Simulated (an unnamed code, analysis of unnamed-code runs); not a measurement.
# A hop of O in B2O3 (Cmc2_1), charge +2, part 3 of 3

Aim: the barrier of one jump in B2O3 (Cmc2_1) at charge +2: V_O hop (2.4 Å). The model is a cell of 120 host atoms with 1 O taken out; O is the atom that moves.

unnamed code; plane-wave PAW DFT, PBEsol; nudged elastic band between two relaxed defect structures at fixed charge in a uniform background.

So far: The starting structure; Relaxation of the start point, charge +2; Relaxation of the end point, charge +2.

### Step 4. Nudged elastic band, charge +2

3 movable images are laid between the ends on a pair-potential path, which keeps atoms from colliding in the first guess. Each image feels the true force across the path and a spring force along it. The highest image is set to climb to the top of the path.

This step: plane-wave PAW DFT, PBEsol; nudged elastic band between two relaxed defect structures at fixed charge in a uniform background.

File qp2_c120k1s.neb/input.yaml:

```yaml
crystal:
  lattice:
    - [7.82613652, -4.62425029, 0.0]
    - [7.82613652, 4.62425029, 0.0]
    - [0.0, 0.0, 12.40321566]
  atoms:
    - { symbol: B, position: [0.00214702, 0.1625449, 0.18814602] }
    - { symbol: B, position: [0.49727453, 0.33814065, 0.02116758] }
    - { symbol: B, position: [0.16121588, 0.00291975, 0.0222738] }
    - { symbol: B, position: [0.33731557, 0.4980189, 0.18575838] }
    - { symbol: O, position: [0.37558739, 0.12441021, 0.16632588] }
    - { symbol: O, position: [0.12282128, 0.3769355, -0.0012445] }
    - { symbol: O, position: [0.46076622, 0.3310887, 0.13863786] }
    - { symbol: O, position: [0.0393365, 0.16942582, 0.30643958] }
    - { symbol: O, position: [0.32998302, 0.46217361, 0.30493925] }
    - { symbol: O, position: [0.1686734, 0.0393157, 0.1394727] }
    - { symbol: B, position: [0.00349403, 0.16015409, 0.52409682] }
    - { symbol: B, position: [0.4948716, 0.33859646, 0.35205386] }
    - { symbol: B, position: [0.16148168, 0.00385834, 0.35537385] }
    - { symbol: B, position: [0.31634906, 0.4473466, 0.52682133] }
    - { symbol: O, position: [0.38138439, 0.11973043, 0.50115711] }
    - { symbol: O, position: [0.12331559, 0.37672626, 0.3354517] }
    - { symbol: O, position: [0.45727236, 0.32986311, 0.47354887] }
    - { symbol: O, position: [0.03884064, 0.16851716, 0.64078978] }
    - { symbol: O, position: [0.32582056, 0.45748083, 0.63678995] }
    - { symbol: O, position: [0.17056217, 0.04038392, 0.473898] }
    - { symbol: B, position: [0.00164187, 0.16211356, 0.85722212] }
    - { symbol: B, position: [0.50113185, 0.33392533, 0.69111737] }
    - { symbol: B, position: [0.16055483, 0.00262493, 0.69153732] }
    - { symbol: B, position: [0.33805914, 0.49760717, 0.85582279] }
    - { symbol: O, position: [0.37635613, 0.12305046, 0.83196271] }
    - { symbol: O, position: [0.12043503, 0.37798165, 0.66597509] }
    - { symbol: O, position: [0.46062537, 0.32997009, 0.80508918] }
    - { symbol: O, position: [0.03802198, 0.16982425, 0.97328037] }
    - { symbol: O, position: [0.33006959, 0.46150099, 0.97178557] }
    - { symbol: O, position: [0.16851621, 0.03879013, 0.80718508] }
    - { symbol: B, position: [0.00152484, 0.66337858, 0.18700384] }
    - { symbol: B, position: [0.49701721, 0.83862727, 0.0213942] }
    - { symbol: B, position: [0.16128886, 0.50288161, 0.02140011] }
    - { symbol: B, position: [0.33651902, 0.9983911, 0.18700302] }
    - { symbol: O, position: [0.37553975, 0.62438859, 0.16486408] }
    - { symbol: O, position: [0.12312525, 0.87677453, -0.00073221] }
    - { symbol: O, position: [0.46053264, 0.83113183, 0.13868943] }
    - { symbol: O, position: [0.03865927, 0.66986965, 0.30564201] }
    - { symbol: O, position: [0.33003941, 0.9612652, 0.30563771] }
    - { symbol: O, position: [0.16879424, 0.53938726, 0.13869475] }
    - { symbol: B, position: [-0.00307921, 0.66838494, 0.52575404] }
    - { symbol: B, position: [0.49549622, 0.83948751, 0.34988549] }
    - { symbol: B, position: [0.16042031, 0.50438795, 0.34986148] }
    - { symbol: B, position: [0.33150414, 1.00299598, 0.52574721] }
    - { symbol: O, position: [0.12435491, 0.87557005, 0.33675078] }
    - { symbol: O, position: [0.45539234, 0.82831136, 0.47140096] }
    - { symbol: O, position: [0.03639117, 0.67099678, 0.64096119] }
    - { symbol: O, position: [0.32890145, 0.96354572, 0.64095674] }
    - { symbol: O, position: [0.17159059, 0.54447162, 0.47141482] }
    - { symbol: B, position: [0.00094065, 0.6640904, 0.85724313] }
    - { symbol: B, position: [0.49368515, 0.84685842, 0.6933846] }
    - { symbol: B, position: [0.15308043, 0.50620588, 0.69337262] }
    - { symbol: B, position: [0.33581097, 0.99896892, 0.85725109] }
    - { symbol: O, position: [0.37787361, 0.62203044, 0.83021126] }
    - { symbol: O, position: [0.12495048, 0.87495979, 0.66597248] }
    - { symbol: O, position: [0.45974928, 0.83134989, 0.8064247] }
    - { symbol: O, position: [0.03794567, 0.67023954, 0.97297701] }
    - { symbol: O, position: [0.32964915, 0.96195456, 0.97298038] }
    - { symbol: O, position: [0.16856014, 0.54015126, 0.8064254] }
    - { symbol: B, position: [0.50231103, 0.16236214, 0.18721981] }
    - { symbol: B, position: [0.99714179, 0.33809245, 0.02203124] }
    - { symbol: B, position: [0.66180476, 0.00276901, 0.02202498] }
    - { symbol: B, position: [0.83756232, 0.49756805, 0.18721801] }
    - { symbol: O, position: [0.87554131, 0.12436409, 0.16719559] }
    - { symbol: O, position: [0.62293412, 0.37698227, -0.00181536] }
    - { symbol: O, position: [0.96067236, 0.33106126, 0.13943555] }
    - { symbol: O, position: [0.53900296, 0.17026511, 0.3059731] }
    - { symbol: O, position: [0.82965003, 0.46090077, 0.30597668] }
    - { symbol: O, position: [0.6688318, 0.03923218, 0.13942999] }
    - { symbol: B, position: [0.51222322, 0.15077203, 0.52493993] }
    - { symbol: B, position: [0.9963346, 0.33704063, 0.35470419] }
    - { symbol: B, position: [0.66287708, 0.00354957, 0.35471514] }
    - { symbol: B, position: [0.84911433, 0.48769568, 0.52492672] }
    - { symbol: O, position: [0.87851753, 0.1213878, 0.50017118] }
    - { symbol: O, position: [0.62159235, 0.37832806, 0.33825314] }
    - { symbol: O, position: [0.96142533, 0.32816745, 0.47324699] }
    - { symbol: O, position: [0.54275231, 0.16837887, 0.64011343] }
    - { symbol: O, position: [0.83151612, 0.45715847, 0.64010464] }
    - { symbol: O, position: [0.67174705, 0.03845103, 0.47326251] }
    - { symbol: B, position: [0.50218216, 0.16114538, 0.85650282] }
    - { symbol: B, position: [0.99762614, 0.33469113, 0.69173745] }
    - { symbol: B, position: [0.66523208, 0.00227888, 0.69175468] }
    - { symbol: B, position: [0.83875331, 0.49773997, 0.85648697] }
    - { symbol: O, position: [0.87553248, 0.12437913, 0.83259172] }
    - { symbol: O, position: [0.61728236, 0.38261511, 0.66377805] }
    - { symbol: O, position: [0.96135598, 0.33005069, 0.80699042] }
    - { symbol: O, position: [0.53831516, 0.16986272, 0.97245759] }
    - { symbol: O, position: [0.83005473, 0.46161017, 0.97245543] }
    - { symbol: O, position: [0.66987919, 0.0385446, 0.80699743] }
    - { symbol: B, position: [0.5019147, 0.66261362, 0.18575966] }
    - { symbol: B, position: [0.99698017, 0.83868436, 0.02227887] }
    - { symbol: B, position: [0.66178224, 0.50264545, 0.02116744] }
    - { symbol: B, position: [0.83734608, 0.99777129, 0.18815655] }
    - { symbol: O, position: [0.87552504, 0.62428709, 0.16633428] }
    - { symbol: O, position: [0.62293411, 0.87712183, -0.00129013] }
    - { symbol: O, position: [0.96059014, 0.83123275, 0.13946863] }
    - { symbol: O, position: [0.53774336, 0.66993435, 0.30493742] }
    - { symbol: O, position: [0.83048029, 0.96058064, 0.30644591] }
    - { symbol: O, position: [0.66882886, 0.53915471, 0.13863262] }
    - { symbol: B, position: [0.55252304, 0.68357532, 0.52682221] }
    - { symbol: B, position: [0.9961021, 0.83842385, 0.35539099] }
    - { symbol: B, position: [0.6613038, 0.50506485, 0.35205878] }
    - { symbol: B, position: [0.83977008, 0.99641244, 0.52410903] }
    - { symbol: O, position: [0.88018088, 0.6185116, 0.50115805] }
    - { symbol: O, position: [0.62318011, 0.8765782, 0.33548103] }
    - { symbol: O, position: [0.95955366, 0.82933059, 0.4739068] }
    - { symbol: O, position: [0.54240853, 0.67407521, 0.63678208] }
    - { symbol: O, position: [0.83139413, 0.96104475, 0.64079765] }
    - { symbol: O, position: [0.67003191, 0.54266809, 0.47353643] }
    - { symbol: B, position: [0.50229995, 0.66184116, 0.85581934] }
    - { symbol: B, position: [0.99729842, 0.83934854, 0.69154478] }
    - { symbol: B, position: [0.66596773, 0.49877261, 0.69110471] }
    - { symbol: B, position: [0.83780796, 0.99826471, 0.8572235] }
    - { symbol: O, position: [0.87684985, 0.62356317, 0.83194239] }
    - { symbol: O, position: [0.62191885, 0.87948182, 0.66599884] }
    - { symbol: O, position: [0.96112336, 0.83138428, 0.80718831] }
    - { symbol: O, position: [0.53840745, 0.66984098, 0.97178479] }
    - { symbol: O, position: [0.8300844, 0.96187924, 0.9732767] }
    - { symbol: O, position: [0.66992944, 0.53928667, 0.80508203] }
total_charge: 2
basis:
  ecutwfc: 420
  xc_grid: 2
hamiltonian:
  xc: pbesol
kpoints:
  mp_grid: { grid: [1, 1, 1], shift: [0.25, 0.25, 0.25] }
scf:
  occupations: { method: fixed }
  max_iter: 150
output:
  forces: true
neb:
  images: 3
  f_tol: 0.04
  climbing: true
  initial_path: idpp
  max_iterations: 45
  order_check: false
  final_atoms:
    - { symbol: B, position: [0.00139874, 0.16384723, 0.18917275] }
    - { symbol: B, position: [0.49697729, 0.3381841, 0.02108745] }
[... 10 atom lines left out ...]
    - { symbol: B, position: [0.16261494, 0.00591239, 0.35626545] }
[... 6 atom lines left out ...]
    - { symbol: O, position: [0.17103022, 0.04473093, 0.47543716] }
[... 18 atom lines left out ...]
    - { symbol: O, position: [0.33469688, 0.96316581, 0.30548649] }
[... 2 atom lines left out ...]
    - { symbol: B, position: [0.50531448, 0.83934708, 0.3249253] }
[... 1 atom line left out ...]
    - { symbol: B, position: [0.30374794, 1.04365362, 0.53769789] }
[... 1 atom line left out ...]
    - { symbol: O, position: [0.38169191, 0.61788786, 0.50196888] }
[... 1 atom line left out ...]
    - { symbol: O, position: [0.32627462, 0.96504613, 0.63875478] }
[... 48 atom lines left out ...]
    - { symbol: O, position: [0.53612993, 0.67294739, 0.30486439] }
[... 2 atom lines left out ...]
    - { symbol: B, position: [0.52250281, 0.60773474, 0.53984255] }
[... 1 atom line left out ...]
    - { symbol: B, position: [0.66151128, 0.50348538, 0.35530691] }
[... 4 atom lines left out ...]
    - { symbol: O, position: [0.5403705, 0.66870212, 0.64154092] }
[... 1 atom line left out ...]
    - { symbol: O, position: [0.66708091, 0.54668087, 0.47484032] }
[... 9 atom lines left out ...]
    - { symbol: O, position: [0.67037986, 0.53706051, 0.80824343] }
```

On the command line:

```
dft run input.yaml --threads 4 --pin off --max-ram 14131MiB --backend cpu --events-out ev --progress --plain --runs-dir out
```

Numbers of over 12 decimals in the logs are rounded to 6 here.

Log:

```text
[...]
Warning: neb: disabling space-group detection — the band's intermediate images generally break the endpoint symmetry, so the full k-mesh is solved, and no spatial operation symmetrises the density, except that a semilocal band can use its path's symmetry [...]
[...]
parallel-image band execution: 3 concurrent image workers
NEB image 0
Crystal: 119 atoms, lattice volume = 897.745 Å³
Basis set: ecut = 420 eV, 17557 PW (Γ), exchange–correlation on 128×128×180 points (8 copies of the dense FFT grid, shifted against one another)
Bands: 403, of which v1, the nominal top of the filled ones, is band 284 counted from 1 (283 counted from 0)
Symmetry: 1 space group operations
k-points: 1
[...]
SCF iter   1: F=—  HF=-47272.180698 eV  |F-HF|=—  |Δ(HF+E_count)|=         —  Δρ=5.06e-3  dr2=3.89e-1  ethr=1.77e-3  ⟨swp⟩=5.0  Hψ=1301  notcnv=0  defer=117
[...]
SCF iter   9: F=-47272.086705 eV  HF=-47272.086705 eV  |F-HF|=4.44e-8  |Δ(HF+E_count)|=   4.50e-7  Δρ=2.52e-6  dr2=5.33e-8  ethr=1.76e-11  ⟨swp⟩=4.0  Hψ=1188  notcnv=0
SCF 1 converged in 9 iterations: F = -47272.086705 eV  dr2 = 5.33e-8
[...]
NSCF: frozen V_eff on 1 k-points
NEB image 4
[...]
SCF 2 converged in 9 iterations: F = -47271.243722 eV  dr2 = 3.40e-8
[...]
NEB end point (image 0): max|allowed force component| = 1.915e-2 eV/Å (the criterion of neb.relax_end_points is 1.000e-2)
NEB end point (image 4): max|allowed force component| = 9.420e-3 eV/Å (the criterion of neb.relax_end_points is 1.000e-2)
NEB image 1
[...]
SCF 3 converged in 9 iterations: F = -47270.047115 eV  dr2 = 6.03e-8
NEB image 2
[...]
SCF 4 converged in 9 iterations: F = -47268.312545 eV  dr2 = 4.31e-8
NEB image 3
[...]
SCF 5 converged in 9 iterations: F = -47269.127135 eV  dr2 = 3.45e-8
NEB iter   1: max|band force component| = 3.536e0 eV/Å  barrier→ = 3.7742 eV  barrier← = 2.9312 eV  Δτ_max = 0.1869 Å  (45 SCF iters)
[... from here on, the SCF cycles and remarks between the steps are left out, and one step in 2 is shown ...]
NEB iter   2: max|band force component| = 2.163e0 eV/Å  barrier→ = 2.8494 eV  barrier← = 2.0064 eV  Δτ_max = 0.1083 Å  (25 SCF iters)
NEB iter   4: max|band force component| = 6.020e-1 eV/Å  barrier→ = 2.4175 eV  barrier← = 1.5745 eV  CI = image 2  Δτ_max = 0.1941 Å  (22 SCF iters)
NEB iter   6: max|band force component| = 2.190e-1 eV/Å  barrier→ = 2.5428 eV  barrier← = 1.6998 eV  CI = image 2  Δτ_max = 0.0198 Å  (23 SCF iters)
NEB iter   8: max|band force component| = 1.300e-1 eV/Å  barrier→ = 2.5396 eV  barrier← = 1.6966 eV  CI = image 2  Δτ_max = 0.0088 Å  (17 SCF iters)
NEB iter  10: max|band force component| = 8.607e-2 eV/Å  barrier→ = 2.5391 eV  barrier← = 1.6961 eV  CI = image 2  Δτ_max = 0.0037 Å  (16 SCF iters)
NEB iter  12: max|band force component| = 4.744e-2 eV/Å  barrier→ = 2.5390 eV  barrier← = 1.6961 eV  CI = image 2  Δτ_max = 0.0017 Å  (14 SCF iters)
NEB iter  13: max|band force component| = 2.179e-2 eV/Å  barrier→ = 2.5390 eV  barrier← = 1.6960 eV  CI = image 2  Δτ_max = 0.0000 Å  (12 SCF iters)
SCF converged after 4 iterations
Free energy (F): -47269.547731 eV
[...]
Internal energy: -47269.547731 eV  (E = F + TS)
E sigma→0 (E₀):  -47269.547731 eV
Fermi energy:    6.397082 eV
[...]
--- Forces (eV/Å), atoms counted from 1 ---
  atom   1  B     -0.00085885    -0.00050630     0.00188615
  atom   2  B      0.00043039     0.00037726     0.00055726
  [... 17 atoms left out ...]
  atom  20  O      0.00309017     0.00005102    -0.00260396
  [... 21 atoms left out ...]
  atom  42  B     -0.00414269     0.00333348     0.00131720
  [... 1 atom left out ...]
  atom  44  B     -0.00294910     0.00273482     0.00279011
  [... 1 atom left out ...]
  atom  46  O      0.00056483    -0.00056507     0.00090160
  [... 1 atom left out ...]
  atom  48  O      0.00290610    -0.00147555    -0.00023406
  [... 48 atoms left out ...]
  atom  97  O      0.00174798    -0.00191086    -0.00013729
  [... 2 atoms left out ...]
  atom 100  B      0.00038106    -0.00109777    -0.00025100
  [... 1 atom left out ...]
  atom 102  B      0.00004196    -0.00004442     0.00029738
  [... 4 atoms left out ...]
  atom 107  O     -0.00043085     0.00184855    -0.00069661
  [... 1 atom left out ...]
  atom 109  O     -0.00026434     0.00103293    -0.00038070
  [... 10 atoms left out ...]
  max |Σ_I F_I| component: 1.01e-4 eV/Å
--- Band table (eV) ---
[...]
this run last wrote the band of iteration 13 to <dir>
--- NEB band (5 images, 13 band iterations, 274 SCF iterations) ---
  forward barrier  = 2.538974 eV
  backward barrier = 1.695991 eV
  climbing image's point = of an order that was not read
  energies are F+E_penalty+E_count in eV, relative to image 0
  image     s (Å)  Δ vs image 0  max|band force component| (eV/Å)
      0    0.0000      0.000000                                 —
      1    0.8907      1.342359                          1.380e-2
  *   2    1.7815      2.538974                          4.183e-3
      3    2.3633      1.993096                          2.179e-2
      4    2.9451      0.842983                                 —
  climbing-image geometry (image 2):
  cell:  # Å, volume = 897.7451 Å³
    - [7.82613652, -4.62425029, 0.0]
    - [7.82613652, 4.62425029, 0.0]
    - [0.0, 0.0, 12.40321566]
  atoms:
    - { symbol: B, position: [0.002976, 0.162478, 0.189290] }
    - { symbol: B, position: [0.497425, 0.337975, 0.020951] }
    - { symbol: B, position: [0.161651, 0.002414, 0.021116] }
    - { symbol: B, position: [0.337177, 0.497042, 0.186238] }
    - { symbol: O, position: [0.375814, 0.123969, 0.166114] }
    - { symbol: O, position: [0.123741, 0.376409, -0.000817] }
    - { symbol: O, position: [0.461090, 0.330389, 0.138855] }
    - { symbol: O, position: [0.044331, 0.169949, 0.306566] }
    - { symbol: O, position: [0.330719, 0.461693, 0.304935] }
    - { symbol: O, position: [0.169019, 0.038746, 0.138866] }
    - { symbol: B, position: [-0.001619, 0.166673, 0.524544] }
    - { symbol: B, position: [0.494584, 0.340133, 0.352736] }
    - { symbol: B, position: [0.163141, 0.003817, 0.356363] }
    - { symbol: B, position: [0.319889, 0.460263, 0.526742] }
    - { symbol: O, position: [0.393078, 0.105804, 0.497608] }
    - { symbol: O, position: [0.124476, 0.378323, 0.336955] }
    - { symbol: O, position: [0.455564, 0.330248, 0.473994] }
    - { symbol: O, position: [0.038342, 0.170725, 0.640859] }
    - { symbol: O, position: [0.327716, 0.462231, 0.637520] }
    - { symbol: O, position: [0.170209, 0.046042, 0.474759] }
    - { symbol: B, position: [0.002109, 0.162843, 0.856796] }
    - { symbol: B, position: [0.502374, 0.336410, 0.691306] }
    - { symbol: B, position: [0.157964, 0.002697, 0.692378] }
    - { symbol: B, position: [0.338228, 0.498334, 0.856035] }
    - { symbol: O, position: [0.376690, 0.123287, 0.831361] }
    - { symbol: O, position: [0.124163, 0.377135, 0.665723] }
[...]
- { symbol: B, position: [0.001992, 0.663343, 0.187977] }
    - { symbol: B, position: [0.498237, 0.837802, 0.020010] }
[...]
- { symbol: B, position: [0.841698, 0.997238, 0.524846] }
[...]
- { symbol: B, position: [0.503400, 0.661685, 0.855446] }
    - { symbol: B, position: [0.996476, 0.839420, 0.691946] }
    - { symbol: B, position: [0.666502, 0.502116, 0.691894] }
    - { symbol: B, position: [0.837951, 0.998733, 0.856987] }
[...]
- { symbol: O, position: [0.622547, 0.879142, 0.664080] }
    - { symbol: O, position: [0.960422, 0.831649, 0.807554] }
    - { symbol: O, position: [0.539752, 0.669324, 0.971621] }
    - { symbol: O, position: [0.830159, 0.962692, 0.973398] }
    - { symbol: O, position: [0.671478, 0.537502, 0.806983] }
```

Wall time 17 min (4 threads of Arm Neoverse V1, shared host); peak memory 5.1 GiB.

The path, image by image:

```tsv
image	path (Å)	energy (eV)	O46: x, y, z (Å)
0	0.000	0.0000	10.046, 1.724, 5.847
1	0.891	1.3424	9.325, 1.714, 5.793
2	1.782	2.5390	8.564, 1.590, 5.955
3	2.363	1.9931	8.148, 1.369, 6.074
4	2.945	0.8430	7.823, 1.092, 6.226
```

Read from the output:

- free energy: -47269.5477 eV
- barrier forward: 2.539 eV
- barrier backward: 1.696 eV
- end less start: 0.8430 eV
- hop length: 2.343 Å

Track of the atom that was set to move:

```tsv
image	x (Å)	y (Å)	z (Å)	nearest neighbour	distance (Å)
0	10.05	1.724	5.847	B	1.365
1	9.325	1.714	5.793	B	1.32
2	8.564	1.59	5.955	B	1.273
3	8.148	1.369	6.074	B	1.297
4	7.823	1.092	6.226	B	1.324
```

The band met its tolerance of 0.04 eV/Å after 13 iterations, with image 2 on top (the start counts as 0). O46, which moves farthest between the ends, has 2 B at 1.36 to 1.57 Å nearest at the start and 1 B at 1.27 Å at the top. In at least one step between neighbouring images a covalent bond changes partner or an atom goes far. The images sample such a step coarsely, so the top may lie higher.

### Step 5. What came out

| Item | Value |
| --- | --- |
| barrier forward | 2.54 eV (in doubt, see below) |
| barrier backward | 1.70 eV |
| end less start | 0.84 eV |
| hop length | 2.34 Å |
| band iterations, as the log counts them | 13 |

In words: The top of the band lies 2.54 eV above the start and 1.70 eV above the end. In at least one step between neighbouring images a covalent bond changes partner or an atom goes far. The images sample such a step coarsely, so the top may lie higher. The ends differ by 0.84 eV, so they aren't like places or like states; the smaller barrier is only the way out of the higher one. At the top O46 stands 1.27 Å from its nearest B, 0.09 Å closer than at the start. The order of the top as a saddle was not checked for all atoms, so a bent path could be lower. No image-charge correction is applied; it largely cancels along a path if the charge stays localised alike. Limits: one k-point off the zone centre stands for the whole zone.

[Logs are printed without paths, hosts, clocks, repeated set-up lines and the standing remarks that a program may print on its own settings, such as how far it seeks lower states.]

[Hosts, paths, dates, database ids (printed as entryN), source tags and the programs' standing remarks are cut or masked in the printed files.]
